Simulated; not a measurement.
## PbI2 (model structure) sheet: optical absorption

Wanted: the polarisability per area and the absorbance of a PbI2 (model structure) sheet. The cell was made here by substitution or stacking, whether or not such a phase is known.

Method: DFT, PBE, plane-wave PAW, default files, scalar-relativistic, independent-particle optical response without local fields.

### 1. The structure

The cell holds 3 atoms: 1 Pb and 2 I. Cell: a = 4.373 Å, b = 4.373 Å, c = 30.989 Å, α = 90.0°, β = 90.0°, γ = 120.0°. All Ge replaced by Pb in a single layer of GeI2. Vacuum lies along c. The height across the vacuum is the one that the program set for its solve, not the one typed.

Structure file:

```cif
data_structure
_symmetry_space_group_name_H-M 'P 1'
_symmetry_Int_Tables_number 1
_cell_length_a 4.3728
_cell_length_b 4.3728
_cell_length_c 30.9892
_cell_angle_alpha 90.000
_cell_angle_beta 90.000
_cell_angle_gamma 120.000
_cell_volume 513.17
loop_
_atom_site_label
_atom_site_type_symbol
_atom_site_fract_x
_atom_site_fract_y
_atom_site_fract_z
_atom_site_occupancy
Pb1 Pb 0.33333 0.66667 0.31293 1
I2 I 0.00000 0.00000 0.37093 1
I3 I 0.66667 0.33333 0.25493 1
```

### 2. Relaxation

Spectra hang on bond lengths, so the cell is first brought to its minimum.

This step: DFT, PBE, plane-wave PAW, default files, scalar-relativistic, relaxation.

input.yaml

```yaml
crystal:
  lattice:
    - [4.3728191, 0.0, 0.0]
    - [-2.18640955, 3.78697243, 0.0]
    - [0.0, 0.0, 19.395]
  atoms:
    - { symbol: Pb, position: [0.33333333, 0.66666667, 0.5] }
    - { symbol: I, position: [0.0, 0.0, 0.59266836] }
    - { symbol: I, position: [0.66666667, 0.33333333, 0.40733164] }
  periodic: [true, true, false]
kpoints:
  mp_grid: { grid: [7, 7, 1] }
scf:
  occupations: { method: fermi_dirac, width: 0.05 }
hamiltonian:
  xc: pbe
  pseudopotentials: { kind: paw }
output:
  forces: true
  stress: true
relax:
  f_tol: 0.02
  max_steps: 50
  cell: {}
```

Command:

```
> dft run input.yaml --threads 4 --pin off --max-ram 8192MiB --backend cpu --events-out ev --progress --plain --runs-dir out
```

Numbers of over 12 decimals in the logs are rounded to 6 here.

Output:

```text
Warning: crystal.periodic: the lattice vector that does not repeat stood 0.000° off the slab's normal, 19.395 Å along it as the deck builds it. The run solves the slab on a vector along the normal, 30.989 Å long, with every atom where it was (on the deck's vector they left 15.80 Å outside them, and the widest stretch free of ions among them is 1.80 Å). A fractional position that the run reports is one of the run's ce [...]
crystal.periodic: the lattice vector that does not repeat stood 0.000° off the slab's normal, 19.395 Å along it as the deck builds it. The run solves the slab on a vector along the normal, 30.989 Å long, with every atom where it was (on the deck's vector they left 15.80 Å outside them, and the widest stretch free of ions among them is 1.80 Å). A fractional position that the run reports is one of the run's cell, which [...]
Engine: dft, x86_64-unknown-linux-gnu
Pseudopotentials: kind: paw
Pseudopotential: Pb, paw, valence charge 14, recommended cutoff 420 eV (normal), Pb.paw
Pseudopotential: I, paw, valence charge 17, recommended cutoff 420 eV (normal), I.paw
Functional definition: PBE
  parameter kappa = 0.804
  parameter beta = 0.066725
  exchange = pbe_x(kappa = kappa, mu = beta*pi^2/3)
  correlation = pbe_c(beta = beta)
Crystal: 3 atoms, lattice volume = 513.173 Å³
Basis set: ecut = 420 eV, 10129 PW (Γ), exchange–correlation on 60×60×432 points (8 copies of the dense FFT grid, shifted against one another)
Bands: 29, of which v1, the nominal top of the filled ones, is band 24 counted from 1 (23 counted from 0)
Symmetry: 12 space group operations
Space group: P-3m1 (ITA 164), of the structure as read, at distance tolerance 8.0e-5 Å
k-points: 8 of 49
Non-local potential: Pb, projectors of the file, l = 0: 2, l = 1: 2, l = 2: 2, l = 3: 2
Non-local potential: I, projectors of the file, l = 0: 2, l = 1: 2, l = 2: 2, l = 3: 2
PAW form: soft (Blöchl's): semilocal exchange-correlation on the pseudo side does not see the compensation charge
PAW one-centre angular grid: Pb, 590 points (default); XC on 64 Gauss nodes
PAW one-centre angular grid: I, 590 points (default); XC on 64 Gauss nodes
Initial density: superposition of atomic densities (neutral atoms: chi_scale 0, normalization atom), corrected by the library's trained network
Initial wavefunctions: pseudopotential atomic-orbital guess
Functional: x = pbe(κ = 0.804, μ = 0.219515), c = pbe(β = 0.066725)
SCF iter   1: F=—  HF=-26933.924833 eV  |F-HF|=—  |Δ(HF+E_count)|=         —  Δρ=5.11e-4  dr2=2.13e-3  ethr=1.77e-3  ⟨swp⟩=15.8  Hψ=1705  notcnv=0
preconditioner: auto → Resta (q_TF=auto, 1.838 Å⁻¹)  ε∞=1.4  [insulator: Δε(μ)=2.447 eV  Ē_g=13.471 eV  σ=0.050 eV  W_gap=1.00  n_scr=60 (ndim 8)  ℏωp=8.7 eV  f_vac=0.760  D(μ)=0.00/eV (n_scr^D=0)  ε∞_Penn≈1.4  vacuum switching on, ρ_ref=1.3e-2 e/Å³]
SCF iter   2: F=—  HF=-26933.925984 eV  |F-HF|=—  |Δ(HF+E_count)|=   1.15e-3  Δρ=2.74e-4  dr2=9.09e-4  ethr=4.44e-6  ⟨swp⟩=4.0  Hψ=635  notcnv=0  defer=7
SCF iter   3: F=—  HF=-26933.926260 eV  |F-HF|=—  |Δ(HF+E_count)|=   2.76e-4  Δρ=1.58e-4  dr2=3.03e-4  ethr=1.89e-6  ⟨swp⟩=3.8  Hψ=497  notcnv=0  defer=7
SCF iter   4: F=—  HF=-26933.926331 eV  |F-HF|=—  |Δ(HF+E_count)|=   7.09e-5  Δρ=5.74e-5  dr2=1.85e-5  ethr=6.32e-7  ⟨swp⟩=3.2  Hψ=478  notcnv=0  defer=7
SCF iter   5: F=—  HF=-26933.926482 eV  |F-HF|=—  |Δ(HF+E_count)|=   1.51e-4  Δρ=1.29e-5  dr2=2.65e-6  ethr=3.86e-8  ⟨swp⟩=3.0  Hψ=409  notcnv=0  defer=7
SCF iter   6: F=—  HF=-26933.926482 eV  |F-HF|=—  |Δ(HF+E_count)|=   6.76e-7  Δρ=3.90e-6  dr2=1.12e-7  ethr=5.53e-9  ⟨swp⟩=2.5  Hψ=296  notcnv=0  defer=7
SCF iter   7: F=-26933.926483 eV  HF=-26933.926483 eV  |F-HF|=1.82e-8  |Δ(HF+E_count)|=   4.18e-7  Δρ=1.20e-6  dr2=5.77e-9  ethr=2.08e-10  ⟨swp⟩=6.8  Hψ=956  notcnv=0
SCF 1 converged in 7 iterations: F = -26933.926483 eV  dr2 = 5.77e-9
  greatest PAW one-centre occupation: 0.999 electrons in one spin orbital (limit 2), on the I atom at site 2 (counted from 0), in its partial waves of l = 2
relax step   1: F+E_penalty+E_count = -26933.92648262 eV  Δ(F+E_penalty+E_count) = +0.000e0 eV  max|allowed force component| = 1.003e0 eV/Å  Δτ_max = 0.0000 Å  P = +4.016 N/m  Ω = 513.173 Å³  fix = [c, alpha, beta]  reactions: c +0.000 N/m  (7 SCF iters, dr2 threshold 1.00e-7 eV, accepted)
Crystal: 3 atoms, lattice volume = 526.733 Å³
Basis set: ecut = 420 eV, 10369 PW (Γ), exchange–correlation on 60×60×432 points (8 copies of the dense FFT grid, shifted against one another)
Initial density: handed on by an earlier stage of this run
Initial wavefunctions: those handed on with the density
iter 1 solved again at ethr=1.98e-4 eV; its pass at ethr=3.10e-3 eV (dr2=9.51e-2 eV) is discarded
SCF iter   1: F=—  HF=-26934.198003 eV  |F-HF|=—  |Δ(HF+E_count)|=         —  Δρ=2.62e-3  dr2=9.35e-2  ethr=1.98e-4  ⟨swp⟩=2.1  Hψ=1607  notcnv=0
preconditioner: auto → Resta (q_TF=auto, 1.830 Å⁻¹)  ε∞=1.4  [insulator: Δε(μ)=2.816 eV  Ē_g=13.164 eV  σ=0.050 eV  W_gap=1.00  n_scr=72 (ndim 8)  ℏωp=8.6 eV  f_vac=0.749  D(μ)=0.00/eV (n_scr^D=0)  ε∞_Penn≈1.4  vacuum switching on, ρ_ref=1.3e-2 e/Å³]
SCF iter   2: F=—  HF=-26934.183820 eV  |F-HF|=—  |Δ(HF+E_count)|=   1.42e-2  Δρ=1.49e-3  dr2=2.86e-2  ethr=1.95e-4  ⟨swp⟩=4.2  Hψ=398  notcnv=0
SCF iter   3: F=—  HF=-26934.177911 eV  |F-HF|=—  |Δ(HF+E_count)|=   5.91e-3  Δρ=8.47e-4  dr2=1.91e-3  ethr=5.96e-5  ⟨swp⟩=3.8  Hψ=528  notcnv=0  defer=6
SCF iter   4: F=—  HF=-26934.177920 eV  |F-HF|=—  |Δ(HF+E_count)|=   9.17e-6  Δρ=1.49e-4  dr2=6.03e-5  ethr=3.98e-6  ⟨swp⟩=2.1  Hψ=302  notcnv=0  defer=6
SCF iter   5: F=—  HF=-26934.178071 eV  |F-HF|=—  |Δ(HF+E_count)|=   1.51e-4  Δρ=2.97e-5  dr2=3.09e-6  ethr=1.26e-7  ⟨swp⟩=3.8  Hψ=521  notcnv=0  defer=6
SCF iter   6: F=-26934.178073 eV  HF=-26934.178073 eV  |F-HF|=7.88e-9  |Δ(HF+E_count)|=   2.48e-6  Δρ=4.30e-6  dr2=1.24e-7  ethr=6.25e-10  ⟨swp⟩=7.1  Hψ=1082  notcnv=0
SCF 2 converged in 6 iterations: F = -26934.178073 eV  dr2 = 1.24e-7
relax step   2: F+E_penalty+E_count = -26934.17807330 eV  Δ(F+E_penalty+E_count) = -2.516e-1 eV  max|allowed force component| = 1.807e-3 eV/Å  Δτ_max = 0.1939 Å  P = +1.133 N/m  Ω = 526.733 Å³  energy of the carried Pulay correction = -3.391e-4 eV  fix = [c, alpha, beta]  reactions: c +0.000 N/m  (6 SCF iters, dr2 threshold 3.00e-7 eV, accepted)
Crystal: 3 atoms, lattice volume = 543.182 Å³
Basis set: ecut = 420 eV, 10633 PW (Γ), exchange–correlation on 60×60×432 points (8 copies of the dense FFT grid, shifted against one another)
iter 1 solved again at ethr=2.15e-6 eV; its pass at ethr=3.10e-3 eV (dr2=1.03e-3 eV) is discarded
SCF iter   1: F=—  HF=-26934.208729 eV  |F-HF|=—  |Δ(HF+E_count)|=         —  Δρ=4.22e-4  dr2=9.76e-4  ethr=2.15e-6  ⟨swp⟩=4.5  Hψ=1820  notcnv=0
preconditioner: auto → Resta (q_TF=auto, 1.821 Å⁻¹)  ε∞=1.4  [insulator: Δε(μ)=2.694 eV  Ē_g=13.201 eV  σ=0.050 eV  W_gap=1.00  n_scr=70 (ndim 8)  ℏωp=8.4 eV  f_vac=0.752  D(μ)=0.00/eV (n_scr^D=0)  ε∞_Penn≈1.4  vacuum switching on, ρ_ref=1.3e-2 e/Å³]
SCF iter   2: F=—  HF=-26934.208576 eV  |F-HF|=—  |Δ(HF+E_count)|=   1.53e-4  Δρ=2.11e-4  dr2=2.08e-4  ethr=2.03e-6  ⟨swp⟩=1.9  Hψ=280  notcnv=0
SCF iter   3: F=—  HF=-26934.208717 eV  |F-HF|=—  |Δ(HF+E_count)|=   1.40e-4  Δρ=3.68e-5  dr2=2.55e-5  ethr=4.34e-7  ⟨swp⟩=3.2  Hψ=392  notcnv=0
SCF iter   4: F=—  HF=-26934.208715 eV  |F-HF|=—  |Δ(HF+E_count)|=   1.73e-6  Δρ=1.78e-5  dr2=4.43e-6  ethr=5.31e-8  ⟨swp⟩=3.2  Hψ=465  notcnv=0
SCF iter   5: F=-26934.208715 eV  HF=-26934.208715 eV  |F-HF|=1.25e-9  |Δ(HF+E_count)|=   4.92e-8  Δρ=6.14e-6  dr2=2.81e-7  ethr=6.25e-10  ⟨swp⟩=5.5  Hψ=1128  notcnv=0
SCF 3 converged in 5 iterations: F = -26934.208715 eV  dr2 = 2.81e-7
relax step   3: F+E_penalty+E_count = -26934.20871520 eV  Δ(F+E_penalty+E_count) = -3.064e-2 eV  max|allowed force component| = 2.016e-2 eV/Å  Δτ_max = 0.0306 Å  P = +0.715 N/m  Ω = 543.182 Å³  energy of the carried Pulay correction = -7.388e-4 eV  fix = [c, alpha, beta]  reactions: c +0.000 N/m  (5 SCF iters, dr2 threshold 3.00e-7 eV, accepted)
[...]
relax step   4: F+E_penalty+E_count = -26934.23799778 eV  Δ(F+E_penalty+E_count) = -2.928e-2 eV  max|allowed force component| = 1.943e-2 eV/Å  Δτ_max = 0.0801 Å  P = +0.053 N/m  Ω = 579.304 Å³  energy of the carried Pulay correction = -1.574e-3 eV  fix = [c, alpha, beta]  reactions: c +0.000 N/m  (6 SCF iters, dr2 threshold 3.00e-7 eV, accepted)
[...]
relax step   5: F+E_penalty+E_count = -26934.23854174 eV  Δ(F+E_penalty+E_count) = -5.440e-4 eV  max|allowed force component| = 6.390e-3 eV/Å  Δτ_max = 0.0160 Å  P = -0.006 N/m  Ω = 584.735 Å³  energy of the carried Pulay correction = -1.695e-3 eV  fix = [c, alpha, beta]  reactions: c -0.000 N/m  (6 SCF iters, dr2 threshold 3.76e-9 eV, accepted)
Basis set: ecut = 420 eV, 11461 PW (Γ), exchange–correlation on 64×64×432 points (8 copies of the dense FFT grid, shifted against one another)
Initial wavefunctions: pseudopotential atomic-orbital guess (no wavefunctions were taken with the density)
iter 1 solved again at ethr=5.31e-6 eV; its pass at ethr=3.10e-3 eV (dr2=2.55e-3 eV) is discarded
SCF iter   1: F=—  HF=-26934.188376 eV  |F-HF|=—  |Δ(HF+E_count)|=         —  Δρ=5.86e-4  dr2=9.27e-5  ethr=5.31e-6  ⟨swp⟩=3.9  Hψ=2196  notcnv=0
preconditioner: auto → Resta (q_TF=auto, 1.799 Å⁻¹)  ε∞=1.4  [insulator: Δε(μ)=2.525 eV  Ē_g=13.126 eV  σ=0.050 eV  W_gap=1.00  n_scr=70 (ndim 8)  ℏωp=8.1 eV  f_vac=0.760  D(μ)=0.00/eV (n_scr^D=0)  ε∞_Penn≈1.4  vacuum switching on, ρ_ref=1.2e-2 e/Å³]
SCF iter   2: F=—  HF=-26934.222871 eV  |F-HF|=—  |Δ(HF+E_count)|=   3.45e-2  Δρ=2.94e-4  dr2=3.39e-5  ethr=1.93e-7  ⟨swp⟩=3.2  Hψ=415  notcnv=0
SCF iter   3: F=—  HF=-26934.233715 eV  |F-HF|=—  |Δ(HF+E_count)|=   1.08e-2  Δρ=1.60e-4  dr2=7.22e-6  ethr=7.07e-8  ⟨swp⟩=3.2  Hψ=407  notcnv=0
SCF iter   4: F=—  HF=-26934.238638 eV  |F-HF|=—  |Δ(HF+E_count)|=   4.92e-3  Δρ=6.44e-5  dr2=2.37e-6  ethr=1.50e-8  ⟨swp⟩=3.1  Hψ=388  notcnv=0
SCF iter   5: F=—  HF=-26934.240007 eV  |F-HF|=—  |Δ(HF+E_count)|=   1.37e-3  Δρ=4.72e-6  dr2=1.26e-7  ethr=4.94e-9  ⟨swp⟩=3.1  Hψ=401  notcnv=0
SCF iter   6: F=—  HF=-26934.240016 eV  |F-HF|=—  |Δ(HF+E_count)|=   8.61e-6  Δρ=9.60e-7  dr2=8.00e-9  ethr=2.63e-10  ⟨swp⟩=3.4  Hψ=459  notcnv=0
SCF iter   7: F=—  HF=-26934.240016 eV  |F-HF|=—  |Δ(HF+E_count)|=   3.70e-7  Δρ=2.43e-7  dr2=2.88e-10  ethr=1.67e-11  ⟨swp⟩=2.6  Hψ=385  notcnv=0
SCF iter   8: F=—  HF=-26934.240016 eV  |F-HF|=—  |Δ(HF+E_count)|=   7.12e-8  Δρ=6.54e-8  dr2=3.21e-11  ethr=1.00e-12  ⟨swp⟩=3.1  Hψ=430  notcnv=0
SCF iter   9: F=-26934.240016 eV  HF=-26934.240016 eV  |F-HF|=1.60e-10  |Δ(HF+E_count)|=   5.44e-9  Δρ=1.27e-8  dr2=3.70e-12  ethr=1.00e-12  ⟨swp⟩=8.1  Hψ=1199  notcnv=0
SCF 6 converged in 9 iterations: F = -26934.240016 eV  dr2 = 3.70e-12
relax step   6: F+E_penalty+E_count = -26934.24001596 eV  Δ(F+E_penalty+E_count) = -1.474e-3 eV  max|allowed force component| = 6.430e-3 eV/Å  Δτ_max = 0.0000 Å  P = -0.003 N/m  Ω = 584.735 Å³  fix = [c, alpha, beta]  reactions: c -0.000 N/m  stress off target by 3.24e-3 N/m on what of the cell is left free  SCF on the basis re-selected at this cell (its energy is not comparable with the rows above)  (9 SCF iters)
basis re-selected at this cell: Δ(F+E_penalty+E_count) = -1.474e-3 eV, ΔP = +0.003 N/m vs the last step (what re-selecting the basis moved, of the pressure what is left beyond the Pulay correction that the steps carried, after the strain that the cell walked since its last selection, with what the two solves' SCF thresholds leave and, on support functions, any second-order correction that the steps lacked; it is no measure of the basis error at this ecutwfc). The dense FFT grid was sized anew with the basis: this SCF ran on 32×32×216 points, the steps before it on 30×30×216, so part of this shift can come from that change (see relax.cell in the input reference). [rest of the remark cut]
SCF converged after 9 iterations
Free energy (F): -26934.240016 eV
Harris-Foulkes:  -26934.240016 eV  (|F-HF|=1.60e-10)
Internal energy: -26934.240016 eV  (E = F + TS)
E sigma→0 (E₀):  -26934.240016 eV
Fermi energy:    -5.146670 eV
--- Per-component energies (eV) ---
  E_band       = -1410.716535
  E_kinetic    = 662.246486
  E_local      = -70049.011579  (includes V_loc(G=0)·N_el)
  E_nonlocal   = 168.060411
  E_hartree    = 34679.357315
  E_xc         = -476.180236
  E_vxc        = -388.267436  (∫ρ·V_xc dr)
  E_paw        = -20034.948110  (= ΣΔE_a)
  E_vpaw       = -1162.458811  (= ΣTr[D̂ρ^β])
  E_aug_tail   = 0.000063  (compensation charges beyond the density's cutoff)
  E_ewald      = 28116.235635
  E_smearing   = -0.000000  (= −TS)
  E_closure    = -0.000000  (closes the sum)
  Σ components = -26934.240016   (vs F -26934.240016, Δ=0.00e0)
--- Forces (eV/Å), atoms counted from 1 ---
  atom   1  Pb    -0.00000000     0.00000000     0.00000000
  atom   2  I      0.00000000    -0.00000000    -0.00642965
  atom   3  I      0.00000000     0.00000000     0.00642965
  max |Σ_I F_I| component: 4.63e-18 eV/Å
--- 2D stress c σ (N/m, compression-positive) ---
       -0.003236       0.000000       0.000000
        0.000000      -0.003236       0.000000
        0.000000       0.000000      -0.000000
  P = ½ c Tr σ = -0.0032 N/m
--- Relaxed structure (5 steps of the walk, 5 accepted, 1 SCFs on fresh bases) ---
  F+E_penalty+E_count = -26934.24001596 eV   max|allowed force component| = 6.430e-3 eV/Å   (the final SCF, on the basis selected at the relaxed cell)
  cell:  # Å, volume = 584.7355 Å³
    - [4.667767, 0, 0]
    - [-2.333883, 4.042404, 0]
    - [0, 0, 30.9892113688]
  atoms:
    - { symbol: Pb, position: [0.333333, 0.666667, 0.312931] }
    - { symbol: I, position: [3.2821911423767897e-19, 6.564382284753582e-19, 0.373097] }
    - { symbol: I, position: [0.666667, 0.333333, 0.252766] }
```

Run time: 11 s. Hardware: 4 threads of Intel Xeon Platinum 8488C (Sapphire Rapids), shared host; peak memory 0.97 GiB; 40 s of CPU time.

With the open boundary the program solves in a cell lengthened to 31.0 Å along the normal; volumes below are of that cell.

Relaxation path:

```tsv
step	energy less that of the first step (eV)	largest force component (eV/Å)	volume (Å³)
1	0.0000	1.0032	513.17
2	-0.2516	0.0018	526.73
3	-0.2822	0.0202	543.18
4	-0.3115	0.0194	579.30
5	-0.3121	0.0064	584.74
6*	-0.3135	0.0064	584.74
```

Relaxation steps marked * repeat the geometry before them on a plane-wave basis chosen anew for their cell, so energy and pressure can jump there.

The run keeps the 12 symmetry operations that it works with, so distortions that break them were not tested.

```tsv
cell as run	before	after	change
a (Å)	4.373	4.668	+6.7 %
b (Å)	4.373	4.668	+6.7 %
```

The atoms that moved most (Å, along periodic axes as changes of fractional coordinates times the final cell, across vacuum about the mean position):

```tsv
atom	dx	dy	dz	length
I3	0.000	0.000	-0.067	0.067
I2	0.000	0.000	0.067	0.067
```

Final coordinates:

```
Pb I
1.0
     4.66777    0.00000    0.00000
    -2.33388    4.04240    0.00000
     0.00000    0.00000   30.98921
Pb I
1 2
Direct
  0.33333 0.66667 0.31293
  0.00000 0.00000 0.37310
  0.66667 0.33333 0.25277
```

The relaxation ends with a largest force component of 0.0064 eV/Å.

(Continued in part 2 of 2.)

[Logs are printed without paths, hosts, clocks, repeated set-up lines and the standing remarks that a program may print on its own settings, such as how far it seeks lower states.]

[Hosts, paths, dates, database ids (printed as entryN), source tags and the programs' standing remarks are cut or masked in the printed files.]
